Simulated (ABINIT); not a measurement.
A series of runs on AlAs (F-43m).

```
Al As
1.0
     0.00000    2.83040    2.83040
     2.83040    0.00000    2.83040
     2.83040    2.83040    0.00000
Al As
1 1
Direct
  0.00000 0.00000 0.00000
  0.25000 0.25000 0.25000
```

The cell and positions come from the Crystallography Open Database and are kept as given unless a step says otherwise.

G0W0 on LDA (4×4×4 mesh, Godby-Needs plasmon pole), bands and screening cutoff raised together. Program: ABINIT 10.8.3.

```csv
run,1000 / bands,G0W0 gap (eV)
"806 bands, screening to 466.9 eV",1.241,1.972
"360 bands, screening to 269.4 eV",2.778,1.928
"241 bands, screening to 203.5 eV",4.149,1.892
"156 bands, screening to 149.7 eV",6.41,1.829
```

Question: Fit the values against 1000 / bands by a straight line and predict the withheld run, 548 bands, screening to 359.2 eV (1000 / bands = 1.825). How good is the prediction?

Least squares: the means are x = 3.645 and y = 1.905 eV; Σ(x − x̄)(y − ȳ) = -0.3978 and Σ(x − x̄)² = 14.43, so the slope is -0.02756.

G0W0: 2.006 −0.0276 x eV, with an r.m.s. residual of 0.001 eV. It predicts 1.955 eV; the run gave 1.955 eV, a miss of +0.000 eV, 0 % of the range of the series. The prediction is good.

The intercept estimates the gap at the basis limit on this mesh.

Limits: not at the basis limit; no spin-orbit coupling; coarse k mesh.

Measured cost of this study's runs, whether or not they are used above (ABINIT, LDA, AlAs, 2 atoms, cutoff 44 Ha), all on 4 MPI ranks of Arm Neoverse V2, shared host:

| run | k-mesh | bands | screening cutoff | frequencies | wall time |
| --- | --- | --- | --- | --- | --- |
| SCF | 6×6×6 | – | – | – | 11 s |
| states at fixed density | 4×4×4 | 1172 | – | – | 1.7 min |
| screening | 4×4×4 | 156 | 5.5 Ha | plasmon pole | 33 s |
| G0W0 self-energy | 4×4×4 | 156 | 5.5 Ha | plasmon pole | 12 s |
| screening | 4×4×4 | 241 | 7.5 Ha | plasmon pole | 66 s |
| G0W0 self-energy | 4×4×4 | 241 | 7.5 Ha | plasmon pole | 41 s |
| screening | 4×4×4 | 360 | 9.9 Ha | plasmon pole | 3.4 min |
| G0W0 self-energy | 4×4×4 | 360 | 9.9 Ha | plasmon pole | 2.1 min |
| screening | 4×4×4 | 548 | 13.2 Ha | plasmon pole | 8.4 min |
| G0W0 self-energy | 4×4×4 | 548 | 13.2 Ha | plasmon pole | 7.8 min |
| screening | 4×4×4 | 806 | 17.2 Ha | plasmon pole | 22 min |
| G0W0 self-energy | 4×4×4 | 806 | 17.2 Ha | plasmon pole | 23 min |

Each time is that of one step. Some steps read the files of earlier runs, which need not all be listed here.

[Paths, hosts, dates, memory and timing lines, banners, echoed tables and standing remarks are left out of the program output.]

[Logs are printed without paths, hosts, clocks, repeated set-up lines and the standing remarks that a program may print on its own settings, such as how far it seeks lower states.]

[Runs of the session that timed out or met a known fault of the program may be left out.]

[Hosts, paths, dates, database ids (printed as entryN), source tags and the programs' standing remarks are cut or masked in the printed files.]

[G0W0 gaps are taken among the corrected bands and points alone; a level outside them can change the order at an edge.]

[Where the unnamed code stands beside ABINIT at settings called matched, ABINIT's density can come from a denser mesh and the files from another edition; pairs whose starting gaps differed by over 0.03 eV were left out, so agreement reads better than it is.]
